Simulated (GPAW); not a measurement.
The F K edge of atom 2 in BaF2 (Frankdicksonite, Fm-3m), with 4 Ba at 2.68 Å (tetrahedral, site symmetry -43m), was computed in 2 ways: full core hole (charged cell) and no core hole. Program and functional: GPAW, PBE, Gaussian full width 0.9 eV up to 4 eV, rising linearly to 3.5 eV at 25 eV; cells of 3 and 18 atoms (the run without a hole in the smaller).

Each run is counted from its own lowest empty level or Fermi level and scaled to a mean of 1 over its first 20 eV.

```csv
E (eV),run 1,run 2
-2.00,0.00,0.00
-1.25,0.00,0.00
-0.50,0.01,0.01
0.25,0.61,0.31
1.00,1.97,1.41
1.75,0.54,0.51
2.50,1.11,1.07
3.25,1.73,1.25
4.00,2.07,1.19
4.75,1.64,2.75
5.50,0.37,1.43
6.25,0.42,0.60
7.00,0.80,0.93
7.75,0.91,1.19
8.50,0.80,0.96
9.25,0.74,0.80
10.00,0.71,0.84
10.75,0.75,0.71
11.50,0.68,0.58
12.25,0.68,0.67
13.00,0.82,0.86
13.75,0.98,1.02
14.50,1.08,1.01
15.25,1.07,0.81
16.00,1.01,0.68
16.75,1.04,0.75
17.50,1.17,1.00
18.25,1.20,1.22
19.00,1.04,1.24
19.75,0.80,1.02
20.50,0.63,0.74
21.25,0.60,0.56
22.00,0.70,0.51
22.75,0.87,0.56
23.50,1.04,0.66
24.25,1.15,0.81
25.00,1.15,0.92
25.75,1.08,0.96
26.50,1.02,0.94
27.25,1.03,0.91
28.00,1.11,0.93
28.75,1.21,1.02
29.50,1.25,1.13
30.25,1.19,1.20
31.00,1.05,1.16
```

Q: Which run is which?

Run 1: full core hole (charged cell) (area from −2 to 6 eV 7.6, main maxima 0.9 eV (2.01), 4.3 eV (2.29), 14.8 eV (1.09) and 18.0 eV (1.21)). Run 2: no core hole (area from −2 to 6 eV 7.5, main maxima 1.0 eV (1.41), 3.0 eV (1.31), 4.8 eV (2.79) and 18.7 eV (1.26)). With each curve scaled to its own mean, the area from −2 to 6 eV with the hole is 7.6 against 7.5, and the centre of weight from −1 to 20 eV moves by -0.1 eV (first and strongest maxima below 20 eV: 1.0 eV (1.41), 3.0 eV (1.31) and 4.8 eV (2.79) without the hole, 0.9 eV (2.01), 4.3 eV (2.29) and 18.0 eV (1.21) with it); the shape changes all the same, by 38 % r.m.s.

Wall times of the underlying runs (GPAW, PBE, BaF2, cutoff 500 eV), all on 4 MPI ranks of Arm Neoverse V2, shared host:

| run | atoms | k-mesh | spectrum's k-mesh | empty bands | core hole | wall time |
| --- | --- | --- | --- | --- | --- | --- |
| SCF | 3 | 7×7×7 | – | – | – | 6.9 s |
| core-level spectrum | 3 | 7×7×7 | 4×4×4 | 39 | – | 25 s |
| core-level spectrum | 18 | 2×2×2 | 3×2×3 | 215 | FCH | 4.3 min |

[Banner, clock and machine lines of the logs are left out without a mark of their own.]

[Logs are printed without paths, hosts, clocks, repeated set-up lines and the standing remarks that a program may print on its own settings, such as how far it seeks lower states.]

[Hosts, paths, dates, database ids (printed as entryN), source tags and the programs' standing remarks are cut or masked in the printed files.]

[Lists of maxima count a maximum above −3 eV only where it reaches 4 % of the highest in the window and stands out from its surroundings by 2 % of it (1.5 % where it reaches 55 %); shoulders and weaker maxima are passed over, and of the rest the first, up to two pre-edge ones and the few strongest are named.]
